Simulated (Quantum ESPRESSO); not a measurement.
## Collinear magnetic orders of DyAl3 with Quantum ESPRESSO

Wanted: the moments of DyAl3 and the energy of each order that was tried.

Program: Quantum ESPRESSO 7.5. Level of theory: PBE with U = 7.5 eV on Dy f (atomic projectors); plane waves with SSSP 1.3 efficiency PBE potentials, no spin-orbit coupling. Results are calculated unless marked as measured.

Most raw output is cut from this account.

## 1. The structure

The structure is cubic, space group Pm-3m (No. 221). The conventional cell has a = 4.229 Å, b = 4.229 Å, c = 4.229 Å, α = 90.00°, β = 90.00°, γ = 90.00°. Dy has 12 Al at 2.99 Å nearest. Nearest to Al lie 4 Dy at 2.99 Å and 8 Al at 2.99 Å. Farther neighbours are not listed.

The cell comes from Materials Project 2023-11-01, a database of computed structures, and need not be the stable phase.

The settings of this session are cheaper than careful work needs (see the inputs), so it shows what such settings give, not the properties of the crystal.

## 2. Start 1: ferro +

The signs are those of the starting moments on the seeded atoms, the atoms that are given a moment.

File pw.in:

```
&CONTROL
  calculation = 'scf'
  prefix = 'pwscf'
  outdir = './tmp'
  pseudo_dir = './pseudo'
  disk_io = 'nowf'
/
&SYSTEM
  ibrav = 0
  nat = 4
  ntyp = 2
  ecutwfc = 30
  ecutrho = 360
  nbnd = 25
  occupations = 'smearing'
  smearing = 'fd'
  degauss = 0.00734986
  nspin = 2
  starting_magnetization(1) = 0.25
  starting_magnetization(2) = 0
/
&ELECTRONS
  conv_thr = 8d-09
  electron_maxstep = 150
  mixing_beta = 0.3
/
ATOMIC_SPECIES
Dy    162.5000 Dy.paw.z_20.atompaw.wentzcovitch.v1.2.upf
Al     26.9815 Al.pbe-n-kjpaw_psl.1.0.0.UPF
CELL_PARAMETERS bohr
   7.9907872880    0.0000000000    0.0000000000
   0.0000000000    7.9907872880    0.0000000000
   0.0000000000    0.0000000000    7.9907872880
ATOMIC_POSITIONS crystal
Dy      0.0000000000    0.0000000000    0.0000000000
Al      0.0000000000    0.5000000000    0.5000000000
Al      0.5000000000    0.0000000000    0.5000000000
Al      0.5000000000    0.5000000000    0.0000000000
K_POINTS automatic
6 6 6 0 0 0
HUBBARD {atomic}
U Dy-4f 7.5000
```

On the command line:

```bash
$ OMP_NUM_THREADS=1 mpirun -n 2 pw.x -nk 2 -in pw.in > pw.out
```

The job ended after 73 s (2 MPI ranks of Arm Neoverse V2, shared host; peak memory 0.71 GiB).

Spin moment in the atom's sphere by atom:

```
atom  spin moment in the atom's sphere (μB)
 Dy1                                   5.03
 Al2                                  -0.04
 Al3                                  -0.04
 Al4                                  -0.04
```

Numbers from this step:

```yaml
smearing_term_ts: 0.3459 eV
magnetization: 4.849 μB
absolute_magnetization: 5.23 μB
final_state: ferromagnetic
```

Spin density in the ac plane at fractional y = 0.000, with atoms of Dy and Al within 0.2 Å of it.

Ten even steps from '_' (0.0 e/Å³) to '@' (7.7 e/Å³), each cell a mean:
```
%%==..__________________::**
--..______________________::
____________________________
____________________________
____________________________
____________________________
____________________________
____________________________
____________________________
____________________________
____________________________
..________________________..
**--____________________..==
@@**..__________________--%%
```
Columns run along a (4.2 Å), rows up along c (4.2 Å). Atoms in or near the plane, at fractional coordinates: Dy at (0.00, 0.00), Al at (0.50, 0.50).

Valence density in the ac plane at fractional y = 0.000, with atoms of Dy and Al within 0.2 Å of it. It is the smooth field of the valence electrons, not physical close to the nuclei.

Ten steps, logarithmic in the rise over the least value, from '0' (0 e/Å³) to '9' (17 e/Å³), each cell a mean:
```
98631000001479
87520000001367
54210000000134
21100011100011
00001000010000
00001000001000
00000012001000
00001001001000
00001000000000
10000110110001
33210000000123
76420000001256
98630000001478
99731000002589
```
Columns run along a (4.2 Å), rows up along c (4.2 Å). Atoms in or near the plane, at fractional coordinates: Dy at (0.00, 0.00), Al at (0.50, 0.50).

## 3. Start 2: antiferro q=(0,0,1/2) +−

This order needs a doubled cell of 8 atoms. The wavevector q is in fractions of the reciprocal vectors of the crystal's primitive cell, as the cells of these inputs are built from it; moments change sign between cells as cos(2π q·R).

File pw.in:

```
&CONTROL
  calculation = 'scf'
  prefix = 'pwscf'
  outdir = './tmp'
  pseudo_dir = './pseudo'
  disk_io = 'nowf'
/
&SYSTEM
  ibrav = 0
  nat = 8
  ntyp = 3
  ecutwfc = 30
  ecutrho = 360
  nbnd = 40
  occupations = 'smearing'
  smearing = 'fd'
  degauss = 0.00734986
  nspin = 2
  starting_magnetization(1) = 0.25
  starting_magnetization(2) = -0.25
  starting_magnetization(3) = 0
/
&ELECTRONS
  conv_thr = 1.6d-08
  electron_maxstep = 150
  mixing_beta = 0.3
/
ATOMIC_SPECIES
Dy1   162.5000 Dy.paw.z_20.atompaw.wentzcovitch.v1.2.upf
Dy2   162.5000 Dy.paw.z_20.atompaw.wentzcovitch.v1.2.upf
Al     26.9815 Al.pbe-n-kjpaw_psl.1.0.0.UPF
CELL_PARAMETERS bohr
   7.9907872880    0.0000000000    0.0000000000
   0.0000000000    7.9907872880    0.0000000000
   0.0000000000    0.0000000000   15.9815745761
ATOMIC_POSITIONS crystal
Dy1     0.0000000000    0.0000000000    0.0000000000
Dy2     0.0000000000    0.0000000000    0.5000000000
Al      0.0000000000    0.5000000000    0.2500000000
Al      0.0000000000    0.5000000000    0.7500000000
Al      0.5000000000    0.0000000000    0.2500000000
Al      0.5000000000    0.0000000000    0.7500000000
Al      0.5000000000    0.5000000000    0.0000000000
Al      0.5000000000    0.5000000000    0.5000000000
K_POINTS automatic
6 6 3 0 0 0
HUBBARD {atomic}
U Dy1-4f 7.5000
U Dy2-4f 7.5000
```

Elapsed: 11 min, on 2 MPI ranks; peak memory 1.4 GiB; 21 min of CPU time.

Spin moment in the atom's sphere by atom:

```
atom  spin moment in the atom's sphere (μB)
 Dy1                                   4.30
 Dy2                                  -4.30
 Al3                                   0.00
 Al4                                   0.00
 Al5                                   0.00
 Al6                                   0.00
 Al7                                  -0.02
 Al8                                   0.02
```

This step gave:

```yaml
smearing_term_ts: 0.1445 eV
magnetization: 0 μB
absolute_magnetization: 8.839 μB
final_state: antiferromagnetic
```

Spin density in the ac plane at fractional y = 0.000, with atoms of Dy and Al within 0.2 Å of it.

Values in e/Å³, 24 rows by 14 columns, each cell a mean:
```
 5.1  2.9  0.8  0.1  0.0  0.0  0.0  0.0  0.0  0.0  0.0  0.3  1.6  4.1
 1.7  0.7  0.1  0.0  0.0  0.0  0.0  0.0  0.0  0.0  0.0  0.0  0.2  1.2
 0.2  0.1  0.0  0.0  0.0  0.0  0.0  0.0  0.0  0.0  0.0  0.0  0.0  0.1
 0.0  0.0  0.0  0.0  0.0  0.0  0.0  0.0  0.0  0.0  0.0  0.0  0.0  0.0
 0.0  0.0  0.0  0.0  0.0  0.0  0.0  0.0  0.0  0.0  0.0  0.0  0.0  0.0
 0.0  0.0  0.0  0.0  0.0  0.0  0.0  0.0  0.0  0.0  0.0  0.0  0.0  0.0
 0.0  0.0  0.0  0.0  0.0  0.0  0.0  0.0  0.0  0.0  0.0  0.0  0.0  0.0
 0.0  0.0  0.0  0.0  0.0  0.0  0.0  0.0  0.0  0.0  0.0  0.0  0.0  0.0
 0.0  0.0  0.0  0.0  0.0  0.0  0.0  0.0  0.0  0.0  0.0  0.0  0.0  0.0
-0.6 -0.2  0.0  0.0  0.0  0.0  0.0  0.0  0.0  0.0  0.0  0.0 -0.1 -0.4
-3.3 -1.6 -0.3  0.0  0.0  0.0  0.0  0.0  0.0  0.0  0.0 -0.1 -0.7 -2.5
-6.3 -3.9 -1.3 -0.1  0.0  0.0  0.0  0.0  0.0  0.0  0.0 -0.4 -2.2 -5.2
-5.1 -2.9 -0.8 -0.1  0.0  0.0  0.0  0.0  0.0  0.0  0.0 -0.3 -1.6 -4.1
-1.7 -0.7 -0.1  0.0  0.0  0.0  0.0  0.0  0.0  0.0  0.0  0.0 -0.2 -1.2
-0.2 -0.1  0.0  0.0  0.0  0.0  0.0  0.0  0.0  0.0  0.0  0.0  0.0 -0.1
 0.0  0.0  0.0  0.0  0.0  0.0  0.0  0.0  0.0  0.0  0.0  0.0  0.0  0.0
 0.0  0.0  0.0  0.0  0.0  0.0  0.0  0.0  0.0  0.0  0.0  0.0  0.0  0.0
 0.0  0.0  0.0  0.0  0.0  0.0  0.0  0.0  0.0  0.0  0.0  0.0  0.0  0.0
 0.0  0.0  0.0  0.0  0.0  0.0  0.0  0.0  0.0  0.0  0.0  0.0  0.0  0.0
 0.0  0.0  0.0  0.0  0.0  0.0  0.0  0.0  0.0  0.0  0.0  0.0  0.0  0.0
 0.0  0.0  0.0  0.0  0.0  0.0  0.0  0.0  0.0  0.0  0.0  0.0  0.0  0.0
 0.6  0.2  0.0  0.0  0.0  0.0  0.0  0.0  0.0  0.0  0.0  0.0  0.1  0.4
 3.3  1.6  0.3  0.0  0.0  0.0  0.0  0.0  0.0  0.0  0.0  0.1  0.7  2.5
 6.3  3.9  1.3  0.1  0.0  0.0  0.0  0.0  0.0  0.0  0.0  0.4  2.2  5.2
```
Columns run along a (4.2 Å), rows up along c (8.5 Å). Atoms in or near the plane, at fractional coordinates: Dy at (0.00, 0.00), Dy at (0.00, 0.50), Al at (0.50, 0.25), Al at (0.50, 0.75).

Valence density in the ac plane at fractional y = 0.000, with atoms of Dy and Al within 0.2 Å of it. It is the smooth field of the valence electrons, not physical close to the nuclei.

Ten steps, logarithmic in the rise over the least value, from '_' (0 e/Å³) to '@' (17 e/Å³), each cell a mean:
```
@@%%**--____________..==##@@
##**==::____________..--++##
----::..______________..::--
____________________________
____________________________
____________..::____________
______________..____________
____________________________
::....__________________....
++==--..______________::==++
%%##++::____________..==**%%
@@@@**--..__________::++%%@@
@@%%**--____________..==##@@
##**==::____________..--++##
----::..______________..::--
____________________________
____________________________
____________..::____________
______________..____________
____________________________
::....__________________....
++==--..______________::==++
%%##++::____________..==**%%
@@@@**--..__________::++%%@@
```
Columns run along a (4.2 Å), rows up along c (8.5 Å). Atoms in or near the plane, at fractional coordinates: Dy at (0.00, 0.00), Dy at (0.00, 0.50), Al at (0.50, 0.25), Al at (0.50, 0.75).

## 4. Start 3: antiferro q=(0,1/2,1/2) +−

The cell is doubled to 8 atoms to hold this order.

File pw.in:

```
&CONTROL
  calculation = 'scf'
  prefix = 'pwscf'
  outdir = './tmp'
  pseudo_dir = './pseudo'
  disk_io = 'nowf'
/
&SYSTEM
  ibrav = 0
  nat = 8
  ntyp = 3
  ecutwfc = 30
  ecutrho = 360
  nbnd = 40
  occupations = 'smearing'
  smearing = 'fd'
  degauss = 0.00734986
  nspin = 2
  starting_magnetization(1) = 0.25
  starting_magnetization(2) = -0.25
  starting_magnetization(3) = 0
/
&ELECTRONS
  conv_thr = 1.6d-08
  electron_maxstep = 150
  mixing_beta = 0.3
/
ATOMIC_SPECIES
Dy1   162.5000 Dy.paw.z_20.atompaw.wentzcovitch.v1.2.upf
Dy2   162.5000 Dy.paw.z_20.atompaw.wentzcovitch.v1.2.upf
Al     26.9815 Al.pbe-n-kjpaw_psl.1.0.0.UPF
CELL_PARAMETERS bohr
   7.9907872880    0.0000000000    0.0000000000
   0.0000000000   15.9815745761    0.0000000000
   0.0000000000    7.9907872880    7.9907872880
ATOMIC_POSITIONS crystal
Dy1     0.0000000000    0.0000000000    0.0000000000
Dy2     0.0000000000    0.5000000000    0.0000000000
Al      0.0000000000    0.0000000000    0.5000000000
Al      0.0000000000    0.5000000000    0.5000000000
Al      0.5000000000    0.7500000000    0.5000000000
Al      0.5000000000    0.2500000000    0.5000000000
Al      0.5000000000    0.2500000000    0.0000000000
Al      0.5000000000    0.7500000000    0.0000000000
K_POINTS automatic
6 3 6 0 0 0
HUBBARD {atomic}
U Dy1-4f 7.5000
U Dy2-4f 7.5000
```

The job ended after 10 min (2 MPI ranks; peak memory 1.4 GiB).

Spin moment in the atom's sphere by atom:

```
atom  spin moment in the atom's sphere (μB)
 Dy1                                   5.11
 Dy2                                  -5.11
 Al3                                   0.00
 Al4                                   0.00
 Al5                                   0.00
 Al6                                   0.00
 Al7                                   0.00
 Al8                                   0.00
```

Read from the output:

```
smearing term TS       : 0.08878 eV
magnetization          : 0 μB
absolute magnetization : 10.63 μB
final state            : antiferromagnetic
```

## 5. Start 4: antiferro q=(1/2,1/2,1/2) +−

This order needs a doubled cell of 8 atoms.

File pw.in:

```
&CONTROL
  calculation = 'scf'
  prefix = 'pwscf'
  outdir = './tmp'
  pseudo_dir = './pseudo'
  disk_io = 'nowf'
/
&SYSTEM
  ibrav = 0
  nat = 8
  ntyp = 3
  ecutwfc = 30
  ecutrho = 360
  nbnd = 40
  occupations = 'smearing'
  smearing = 'fd'
  degauss = 0.00734986
  nspin = 2
  starting_magnetization(1) = 0.25
  starting_magnetization(2) = -0.25
  starting_magnetization(3) = 0
/
&ELECTRONS
  conv_thr = 1.6d-08
  electron_maxstep = 150
  mixing_beta = 0.3
/
ATOMIC_SPECIES
Dy1   162.5000 Dy.paw.z_20.atompaw.wentzcovitch.v1.2.upf
Dy2   162.5000 Dy.paw.z_20.atompaw.wentzcovitch.v1.2.upf
Al     26.9815 Al.pbe-n-kjpaw_psl.1.0.0.UPF
CELL_PARAMETERS bohr
  15.9815745761    0.0000000000    0.0000000000
   7.9907872880    7.9907872880    0.0000000000
   7.9907872880    0.0000000000    7.9907872880
ATOMIC_POSITIONS crystal
Dy1     0.0000000000    0.0000000000    0.0000000000
Dy2     0.5000000000    0.0000000000    0.0000000000
Al      0.5000000000    0.5000000000    0.5000000000
Al      0.0000000000    0.5000000000    0.5000000000
Al      0.0000000000    0.0000000000    0.5000000000
Al      0.5000000000    0.0000000000    0.5000000000
Al      0.0000000000    0.5000000000    0.0000000000
Al      0.5000000000    0.5000000000    0.0000000000
K_POINTS automatic
3 6 6 0 0 0
HUBBARD {atomic}
U Dy1-4f 7.5000
U Dy2-4f 7.5000
```

Run time: 11 min. Hardware: 2 MPI ranks; peak memory 1.4 GiB.

Numbers from this step:

| Item | Value |
| --- | --- |
| smearing term TS | 0.1190 eV |
| magnetization | 0 μB |
| absolute magnetization | 8.625 μB |
| final state | antiferromagnetic |
| largest moment | 4.229 μB |

## 6. Start 5: no spin polarisation

File pw.in:

```
&CONTROL
  calculation = 'scf'
  prefix = 'pwscf'
  outdir = './tmp'
  pseudo_dir = './pseudo'
  disk_io = 'nowf'
/
&SYSTEM
  ibrav = 0
  nat = 4
  ntyp = 2
  ecutwfc = 30
  ecutrho = 360
  nbnd = 22
  occupations = 'smearing'
  smearing = 'fd'
  degauss = 0.00734986
/
&ELECTRONS
  conv_thr = 8d-09
  electron_maxstep = 150
  mixing_beta = 0.3
/
ATOMIC_SPECIES
Dy    162.5000 Dy.paw.z_20.atompaw.wentzcovitch.v1.2.upf
Al     26.9815 Al.pbe-n-kjpaw_psl.1.0.0.UPF
CELL_PARAMETERS bohr
   7.9907872880    0.0000000000    0.0000000000
   0.0000000000    7.9907872880    0.0000000000
   0.0000000000    0.0000000000    7.9907872880
ATOMIC_POSITIONS crystal
Dy      0.0000000000    0.0000000000    0.0000000000
Al      0.0000000000    0.5000000000    0.5000000000
Al      0.5000000000    0.0000000000    0.5000000000
Al      0.5000000000    0.5000000000    0.0000000000
K_POINTS automatic
6 6 6 0 0 0
HUBBARD {atomic}
U Dy-4f 7.5000
```

Wall time 95 s (2 MPI ranks); peak memory 0.67 GiB; 3.2 min of CPU time.

This step gave:

| Property | Result |
| --- | --- |
| smearing term TS | 0.2851 eV |
| final state | non-magnetic (no spin polarisation) |

## 7. The states side by side

An order is kept where moments of 0.15 μB or more survive with the typed signs; meshes match where a doubled cell samples the same k points as the first cell.

Orders:

```
                       start        final state  typed order kept  energy over the lowest (meV a seeded atom)  largest site moment (μB)  net moment (μB a cell of the first run)  mesh matched  CPU time (s)
                     ferro +      ferromagnetic               yes                                        5102                     5.025                                    4.849           yes         145.4
    antiferro q=(0,0,1/2) +-  antiferromagnetic               yes                                        1200                     4.297                                        0           yes          1272
  antiferro q=(0,1/2,1/2) +-  antiferromagnetic               yes                                           0                      5.11                                 0.002071           yes          1256
antiferro q=(1/2,1/2,1/2) +-  antiferromagnetic               yes                                        1208                     4.229                                        0           yes          1267
        no spin polarisation       non-magnetic                 -                                        8109                         0                                        0           yes         189.5
```

## 8. Fillings of the first corrected shells

```
                       start  type  spin                         occupation numbers
                     ferro +    Dy    up  1.014 1.014 1.014 1.014 1.014 1.014 1.014
                     ferro +    Dy  down  0.003 0.338 0.338 0.338 0.363 0.363 0.363
    antiferro q=(0,0,1/2) +-   Dy1    up  1.005 1.005 1.005 1.010 1.011 1.011 1.011
    antiferro q=(0,0,1/2) +-   Dy1  down  0.001 0.001 0.001 0.002 0.883 0.883 0.972
    antiferro q=(0,0,1/2) +-   Dy2    up  0.001 0.001 0.001 0.002 0.883 0.883 0.972
    antiferro q=(0,0,1/2) +-   Dy2  down  1.005 1.005 1.005 1.010 1.011 1.011 1.011
  antiferro q=(0,1/2,1/2) +-   Dy1    up  1.014 1.014 1.014 1.014 1.014 1.014 1.014
  antiferro q=(0,1/2,1/2) +-   Dy1  down  0.002 0.003 0.003 0.003 0.003 1.011 1.011
  antiferro q=(0,1/2,1/2) +-   Dy2    up  0.002 0.002 0.002 0.002 0.004 1.012 1.012
  antiferro q=(0,1/2,1/2) +-   Dy2  down  1.014 1.014 1.014 1.014 1.014 1.014 1.014
antiferro q=(1/2,1/2,1/2) +-   Dy1    up  1.004 1.004 1.004 1.009 1.010 1.010 1.010
antiferro q=(1/2,1/2,1/2) +-   Dy1  down  0.001 0.001 0.001 0.002 0.927 0.927 0.927
antiferro q=(1/2,1/2,1/2) +-   Dy2    up  0.001 0.001 0.001 0.002 0.927 0.927 0.927
antiferro q=(1/2,1/2,1/2) +-   Dy2  down  1.004 1.004 1.004 1.009 1.010 1.010 1.010
```

## 9. Outcome

| Property | Result |
| --- | --- |
| moments, largest by run | 5.03, 4.30, 5.11, 4.23, 0 μB |
| spread of the energies of the runs with moments | 5102 meV a seeded atom |

Under a U these runs seem to end in unlike orbital states: the fillings of their corrected shells differ, or their energies lie too far apart for exchange alone. The differences are then no exchange energies, and the ranking says little of the magnetic order. Seeding all runs from one set of occupation matrices is the usual remedy. Open 4f shells have many stationary orbital fillings, so the state need not be the lowest, and spin-only moments miss the orbital part. Energies are free energies at an electronic temperature of 1160 K, which lowers moments and differences where the moments are itinerant. The cutoff lies under the 50 Ry that these files are usually run at.

[Logs and program files are shortened in this print: banners, set-up blocks, solver, clock and traceback lines can be left out without a mark of their own.]

[Logs are printed without paths, hosts, clocks, repeated set-up lines and the standing remarks that a program may print on its own settings, such as how far it seeks lower states.]

[Hosts, paths, dates, database ids (printed as entryN), source tags and the programs' standing remarks are cut or masked in the printed files.]

[Where a cell is said to come from a database of computed structures, the database is the Materials Project.]
